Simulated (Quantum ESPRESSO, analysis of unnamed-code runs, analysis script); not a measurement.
# Cd_Al in AlN (P6_3mc): levels at two cutoffs (Quantum ESPRESSO)

Aim: the levels and formation energies of Cd_Al in AlN (P6_3mc), first at a low plane-wave cutoff, which gives cheap structures, then at a higher one. The model is a cell of 72 host atoms with 1 Al taken out and 1 Cd put in.

Method: two cutoffs on one cell, in Quantum ESPRESSO 7.5.

## Step 1: The starting structure

The cell holds 72 atoms: 35 Al, 36 N and 1 Cd. Its edges and angles: a = 9.345 Å, b = 9.345 Å, c = 9.978 Å, α = 90.0°, β = 90.0°, γ = 120.0°. It derives from AlN (space group P6_3mc). Nearest the centre at fractional (0.444, 0.556, 0.500): Cd34 at 0.00 Å, N11 at 1.89 Å, N43 at 1.89 Å, N35 at 1.89 Å, N40 at 1.90 Å, Al9 at 3.08 Å, Al13 at 3.08 Å, Al45 at 3.08 Å.

Coordinates:

```
CELL_PARAMETERS angstrom
9.34497 0.00000 0.00000
-4.67248 8.09298 0.00000
0.00000 0.00000 9.97783
ATOMIC_POSITIONS crystal
Al 0.22222 0.11111 0.24956
Al 0.11111 0.22222 0.49956
N 0.22222 0.11111 0.44044
N 0.11111 0.22222 0.19044
Al 0.22222 0.11111 0.74956
Al 0.11111 0.22222 0.99956
N 0.22222 0.11111 0.94044
N 0.11111 0.22222 0.69044
Al 0.22222 0.44444 0.24956
Al 0.11111 0.55556 0.49956
N 0.22222 0.44444 0.44044
N 0.11111 0.55556 0.19044
Al 0.22222 0.44444 0.74956
Al 0.11111 0.55556 0.99956
N 0.22222 0.44444 0.94044
N 0.11111 0.55556 0.69044
Al 0.22222 0.77778 0.24956
Al 0.11111 0.88889 0.49956
N 0.22222 0.77778 0.44044
N 0.11111 0.88889 0.19044
Al 0.22222 0.77778 0.74956
Al 0.11111 0.88889 0.99956
N 0.22222 0.77778 0.94044
N 0.11111 0.88889 0.69044
Al 0.55556 0.11111 0.24956
Al 0.44444 0.22222 0.49956
N 0.55556 0.11111 0.44044
N 0.44444 0.22222 0.19044
Al 0.55556 0.11111 0.74956
Al 0.44444 0.22222 0.99956
N 0.55556 0.11111 0.94044
N 0.44444 0.22222 0.69044
Al 0.55556 0.44444 0.24956
Cd 0.44444 0.55556 0.49956
N 0.55556 0.44444 0.44044
N 0.44444 0.55556 0.19044
Al 0.55556 0.44444 0.74956
Al 0.44444 0.55556 0.99956
N 0.55556 0.44444 0.94044
N 0.44444 0.55556 0.69044
Al 0.55556 0.77778 0.24956
Al 0.44444 0.88889 0.49956
N 0.55556 0.77778 0.44044
N 0.44444 0.88889 0.19044
Al 0.55556 0.77778 0.74956
Al 0.44444 0.88889 0.99956
N 0.55556 0.77778 0.94044
N 0.44444 0.88889 0.69044
Al 0.88889 0.11111 0.24956
Al 0.77778 0.22222 0.49956
N 0.88889 0.11111 0.44044
N 0.77778 0.22222 0.19044
Al 0.88889 0.11111 0.74956
Al 0.77778 0.22222 0.99956
N 0.88889 0.11111 0.94044
N 0.77778 0.22222 0.69044
Al 0.88889 0.44444 0.24956
Al 0.77778 0.55556 0.49956
N 0.88889 0.44444 0.44044
N 0.77778 0.55556 0.19044
Al 0.88889 0.44444 0.74956
Al 0.77778 0.55556 0.99956
N 0.88889 0.44444 0.94044
N 0.77778 0.55556 0.69044
Al 0.88889 0.77778 0.24956
Al 0.77778 0.88889 0.49956
N 0.88889 0.77778 0.44044
N 0.77778 0.88889 0.19044
Al 0.88889 0.77778 0.74956
Al 0.77778 0.88889 0.99956
N 0.88889 0.77778 0.94044
N 0.77778 0.88889 0.69044
```

Known beforehand: the electronic dielectric constant, (4.51, 4.51, 4.73) along x, y and z, and the static one, (8.19, 8.19, 9.69) along x, y and z, from a response run on this crystal (DFPT, PBEsol, ph.x of Quantum ESPRESSO) at that run's own cell.

The cell's shortest repeat is 9.3 Å.

## Step 2: The charge states at 27 Ry

Each charge needs its own total energy at its own relaxed structure. The first state starts from small random displacements of the atoms near the defect, and the others from the structure of a charge already relaxed. A uniform background keeps charged cells neutral.

Method: Quantum ESPRESSO plane-wave DFT, PBEsol, GBRV 1.5 PBEsol potentials. One state in full; the table below says how the others differ.

The input, pw.in:

```
&CONTROL
  calculation = 'relax'
  prefix = 'pwscf'
  outdir = './tmp'
  pseudo_dir = './pseudo'
  tprnfor = .true.
  disk_io = 'low'
  nstep = 70
  forc_conv_thr = 0.0019
  etot_conv_thr = 0.0001
/
&SYSTEM
  ibrav = 0
  nat = 72
  ntyp = 3
  ecutwfc = 27
  ecutrho = 216
  nbnd = 153
  occupations = 'fixed'
  tot_charge = -1
  nosym = .true.
/
&ELECTRONS
  conv_thr = 7d-08
  electron_maxstep = 100
  mixing_beta = 0.5
/
&IONS
  ion_dynamics = 'bfgs'
/
ATOMIC_SPECIES
Al    26.9815 al_pbesol_v1.uspp.F.UPF
N     14.0070 n_pbesol_v1.2.uspp.F.UPF
Cd   112.4140 cd_pbesol_v1.uspp.F.UPF
CELL_PARAMETERS angstrom
   9.3449669904   -0.0000000009    0.0000000000
  -4.6724836455    8.0929788936    0.0000000000
   0.0000000000    0.0000000000    9.9778323648
ATOMIC_POSITIONS crystal
Al     0.2222222233    0.1111111100    0.2495607640
Al     0.1050041732    0.2198593491    0.4999577211
[... 6 atom lines left out ...]
Al     0.2282482524    0.4465136060    0.2488972215
[... 1 atom line left out ...]
N      0.2256514518    0.4505854307    0.4408735914
[... 21 atom lines left out ...]
Al     0.5526856233    0.4474286649    0.2511614421
Cd     0.4389336655    0.5548674378    0.4983844570
N      0.5585663846    0.4460822926    0.4360652086
N      0.4505633713    0.5578807708    0.1905202725
Al     0.5598390620    0.4427336418    0.7497061007
[... 2 atom lines left out ...]
N      0.4394888144    0.5498924868    0.6906743572
Al     0.5568890596    0.7836686177    0.2495113546
Al     0.4437292802    0.8839699957    0.4970064084
N      0.5511413482    0.7787640816    0.4386097328
[... 22 atom lines left out ...]
Al     0.7785375640    0.8842521614    0.5011905385
[... 5 atom lines left out ...]
N      0.7777777767    0.8888888900    0.6904392361
K_POINTS crystal
1
0.25 0.25 0.25 1.0
```

The input, pp_potential.in:

```
&INPUTPP
  prefix = 'pwscf'
  outdir = './tmp'
  filplot = 'potential.dat'
  plot_num = 11
/
&PLOT
  nfile = 1
  filepp(1) = 'potential.dat'
  iflag = 3
  output_format = 6
  fileout = 'potential.cube'
/
```

Started as:

```
$ OMP_NUM_THREADS=1 mpirun -n 4 pw.x -in pw.in > pw.out
$ OMP_NUM_THREADS=1 mpirun -n 4 pp.x -in pp_potential.in > pp_potential.out
```

What it wrote:

```text
[shortened: banners, details of potentials and solvers, and blank lines are left out]
     one sub-group per band group will be used
     scalapack distributed-memory algorithm (size of sub-group:  2*  2 procs)
     bravais-lattice index     =            0
     lattice parameter (alat)  =      17.6594  a.u.
     unit-cell volume          =    5092.3587 (a.u.)^3
     number of atoms/cell      =           72
     number of atomic types    =            3
     number of electrons       =       298.00
     number of Kohn-Sham states=          153
     kinetic-energy cutoff     =      27.0000  Ry
     charge density cutoff     =     216.0000  Ry
     scf convergence threshold =      7.0E-08
     mixing beta               =       0.5000
     number of iterations used =            8  plain     mixing
     energy convergence thresh.=      1.0E-04
     force convergence thresh. =      1.9E-03
     Exchange-correlation= SLA  PW   PSX  PSC
                           (   1   4  10   8   0   0   0)
[...]
total energy              =   -1077.20539232 Ry
     estimated scf accuracy    <          1.7E-09 Ry
     iteration #  7     ecut=    27.00 Ry     beta= 0.50
[...]
k = 0.2500 0.4330 0.2341 ( 12071 PWs)   bands (ev):
    -7.7914  -7.4885  -7.4242  -7.3164  -7.0569  -6.9414  -6.6184  -6.6095
[...]
highest occupied, lowest unoccupied level (ev):     7.5407   12.2346
!    total energy              =   -1077.20539232 Ry
     estimated scf accuracy    <          1.9E-10 Ry
[...]
convergence has been achieved in   7 iterations
     Forces acting on atoms (cartesian axes, Ry/au):
     atom    1 type  1   force =     0.00006882   -0.00001597    0.00015937
[...]
Total force =     0.004206     Total SCF correction =     0.000042
[...]
bfgs converged in  11 scf cycles and  10 bfgs steps
[...]
End of BFGS Geometry Optimization
     Final energy             =   -1077.2053923214 Ry
[...]
ATOMIC_POSITIONS (crystal)
Al               0.2224489514        0.1114760446        0.2498247028
[...]
JOB DONE.
```

The job ended after 5.6 min (4 MPI ranks of Arm Neoverse V1, shared host; peak memory 1.3 GiB).

The runs, on 4 MPI ranks of Arm Neoverse V1, shared host:

```csv
charge,moment held (μB),k-points,occupations,outcome,force calls,largest force component (eV/Å),time
−1,no spin,"one point at (¼, ¼, ¼)",fixed,converged,11,0.030,5.6 min
0,1,"one point at (¼, ¼, ¼)",fixed,not converged,-,-,7.8 min
0,1,"one point at (¼, ¼, ¼)",0.01 eV wide,converged,8,0.036,11 min
```

## Step 3: The charge states at 40 Ry

Each charge needs its own total energy at its own relaxed structure. These runs start from structures relaxed at a lower cutoff in the same cell. A uniform background keeps charged cells neutral.

Method: Quantum ESPRESSO plane-wave DFT, PBEsol, GBRV 1.5 PBEsol potentials. One state in full; the table below says how the others differ.

The input, pw.in:

```
&CONTROL
  calculation = 'relax'
  prefix = 'pwscf'
  outdir = './tmp'
  pseudo_dir = './pseudo'
  tprnfor = .true.
  disk_io = 'low'
  nstep = 70
  forc_conv_thr = 0.00097
  etot_conv_thr = 0.0001
/
&SYSTEM
  ibrav = 0
  nat = 72
  ntyp = 3
  ecutwfc = 40
  ecutrho = 324
  nbnd = 153
  occupations = 'fixed'
  tot_charge = -1
  nosym = .true.
/
&ELECTRONS
  conv_thr = 7d-08
  electron_maxstep = 100
  mixing_beta = 0.5
/
&IONS
  ion_dynamics = 'bfgs'
/
ATOMIC_SPECIES
Al    26.9815 al_pbesol_v1.uspp.F.UPF
N     14.0070 n_pbesol_v1.2.uspp.F.UPF
Cd   112.4140 cd_pbesol_v1.uspp.F.UPF
CELL_PARAMETERS angstrom
   9.3449669907   -0.0000000009    0.0000000000
  -4.6724836458    8.0929788935    0.0000000000
   0.0000000000    0.0000000000    9.9778323650
ATOMIC_POSITIONS crystal
Al     0.2224489514    0.1114760446    0.2498247028
Al     0.1090835813    0.2214035193    0.4991768318
[... 6 atom lines left out ...]
Al     0.2199125148    0.4433860808    0.2463391132
[... 1 atom line left out ...]
N      0.1936796744    0.4299209548    0.4306469911
[... 14 atom lines left out ...]
Al     0.4457055587    0.2221317333    0.4989460153
[... 6 atom lines left out ...]
Al     0.5569025014    0.4435912527    0.2463544853
Cd     0.4435686102    0.5563475239    0.5027257835
N      0.5685679116    0.4315164235    0.4307546110
N      0.4447075160    0.5555602877    0.1881418841
[... 3 atom lines left out ...]
N      0.4443550641    0.5551242536    0.7203702884
Al     0.5569021178    0.7802321672    0.2463117230
[... 1 atom line left out ...]
N      0.5698595811    0.8060876055    0.4306202284
[... 1 atom line left out ...]
Al     0.5562279671    0.7792757244    0.7543961763
[... 12 atom lines left out ...]
Al     0.7779182910    0.5543003645    0.4990242611
[... 13 atom lines left out ...]
N      0.7774893405    0.8884177475    0.6908794565
K_POINTS crystal
1
0.25 0.25 0.25 1.0
```

pp_potential.in is that of step 2.

What it wrote:

```text
[shortened: banners, details of potentials and solvers, and blank lines are left out]
[banner, memory and clock lines left out]
     one sub-group per band group will be used
     bravais-lattice index     =            0
     lattice parameter (alat)  =      17.6594  a.u.
     unit-cell volume          =    5092.3587 (a.u.)^3
     number of atoms/cell      =           72
     number of atomic types    =            3
     number of electrons       =       298.00
     number of Kohn-Sham states=          153
     kinetic-energy cutoff     =      40.0000  Ry
     charge density cutoff     =     324.0000  Ry
     scf convergence threshold =      7.0E-08
     mixing beta               =       0.5000
     number of iterations used =            8  plain     mixing
     energy convergence thresh.=      1.0E-04
     force convergence thresh. =      9.7E-04
     Exchange-correlation= SLA  PW   PSX  PSC
                           (   1   4  10   8   0   0   0)
     nstep                     =           70
[...]
energy             new  =   -1077.8699477938 Ry
     new trust radius        =       0.0015175493 bohr
[...]
ATOMIC_POSITIONS (crystal)
Al               0.2224523520        0.1114757446        0.2498324236
[...]
Self-consistent Calculation
[...]
k = 0.2500 0.4330 0.2341 ( 21770 PWs)   bands (ev):
    -7.7641  -7.4599  -7.3971  -7.2878  -7.0273  -6.9128  -6.5864  -6.5784
[...]
highest occupied, lowest unoccupied level (ev):     7.5337   12.2361
!    total energy              =   -1077.86999251 Ry
[...]
convergence has been achieved in   6 iterations
     Forces acting on atoms (cartesian axes, Ry/au):
     atom    1 type  1   force =    -0.00000942   -0.00027916   -0.00002042
[...]
Total force =     0.001834     Total SCF correction =     0.000043
[...]
bfgs converged in   4 scf cycles and   3 bfgs steps
[...]
End of BFGS Geometry Optimization
     Final energy             =   -1077.8699925128 Ry
[...]
ATOMIC_POSITIONS (crystal)
Al               0.2224439672        0.1114467701        0.2498509874
```

Elapsed: 3.3 min, on 4 MPI ranks; peak memory 2.1 GiB.

The runs, on 4 MPI ranks of Arm Neoverse V1, shared host:

```
charge  moment held (μB)                k-points   occupations    outcome  force calls  largest force component (eV/Å)     time
    −1           no spin  one point at (¼, ¼, ¼)         fixed  converged            4                           0.023  3.3 min
     0                 1  one point at (¼, ¼, ¼)  0.01 eV wide  converged            5                           0.021   12 min
```

## Step 4: Corrections

A charged cell interacts with its periodic copies and the background. The energy of a point charge, screened by the host's static dielectric constant, removes the leading part. The potential at far atoms (Gaussian weight of 0.7 Å), less the host's and less the model's, gives a shift, which enters times the charge. Each cutoff has its own host run, band edges and elemental references.

The cutoff of 27 Ry, by state, in eV:

| charge | moment (μB) | energy over the host, electrons at the valence top | point-charge term | shift at far sites | its spread | correction |
| --- | --- | --- | --- | --- | --- | --- |
| −1 | 0 | -1460.27 | 0.261 | 0.167 | 0.037 | 0.094 |
| 0 | 1 | -1460.71 | 0.000 | 0.122 | 0.037 | 0.000 |

The cutoff of 40 Ry, by state, in eV:

```csv
charge,moment (μB),"energy over the host, electrons at the valence top",point-charge term,shift at far sites,its spread,correction
−1,0,-1460.31,0.261,0.168,0.037,0.093
0,1,-1460.76,0.000,0.124,0.038,0.000
```

## Step 5: Side by side

Gap and levels in eV, each from its own valence top; in brackets without the correction:

```csv
cutoff,gap,(0/−1)
27 Ry,4.038,0.536 (0.442)
40 Ry,4.075,0.543 (0.450)
```

Formation energies in eV, Fermi level at the valence top, the exchanged atoms taken from or given to their elements:

```csv
charge,27 Ry,40 Ry,difference
0,6.194,6.218,0.024
−1,6.731,6.761,0.030
```

## Step 6: Outcome

```json
{
 "difference in the gap": "0.037 eV",
 "largest difference in a level": "0.007 eV",
 "largest difference in a formation energy": "0.030 eV"
}
```

In words: The corrected levels differ by at most 0.007 eV, the gaps by 0.037 eV and the formation energies by 0.030 eV. The cutoff of 27 Ry gives (0/−1) at 0.54 eV above the valence top, in a gap of 4.04 eV (charges −1 to 0 were run). The cutoff of 40 Ry gives (0/−1) at 0.54 eV above the valence top, in a gap of 4.08 eV (charges −1 to 0 were run). From the first structures the second relaxations gained at most 0.002 eV. The remarks that follow take the numbers of the cutoff of 40 Ry. At this k-point the host supercell misses the unit cell's energy on a dense mesh by 0.016 eV an atom, so the levels may move on a mesh. Under N-rich conditions the lowest formation energy of the charges run is negative for Fermi levels from 3.78 to 4.08 eV. The foreign element is taken from its own standard phase; compounds that it forms with the host's elements would lower its chemical potential, for oxides and fluorides by several eV, and raise these energies as much. Where the chemical potentials rest on the N2 molecule, as in the limit rich in that element, it is taken at 0 K, with no correction of the binding and no zero-point energy. Core time for the states listed: 1.6 h with the cutoff of 27 Ry, the first from displaced ideal sites and the others chained to it, 62 min with the cutoff of 40 Ry from relaxed ones, on shared hosts. Two cutoffs alone don't show that the higher one is converged. What this leaves open: one k-point off the zone centre stands for the whole zone; PBEsol makes the gap too small and tends to spread out bound carriers; spin–orbit coupling, which can matter with heavy atoms, is left out.

[Logs are printed without paths, hosts, clocks, repeated set-up lines and the standing remarks that a program may print on its own settings, such as how far it seeks lower states.]

[Hosts, paths, dates, database ids (printed as entryN), source tags and the programs' standing remarks are cut or masked in the printed files.]

[Where a table of states has a column of steps, it counts the stored structures, which are thinned; the runs took as many ionic steps or more.]

[For some hosts the program warned that the k-mesh of the response run may be too coarse for force constants and the static dielectric constant; such warnings are not shown here.]
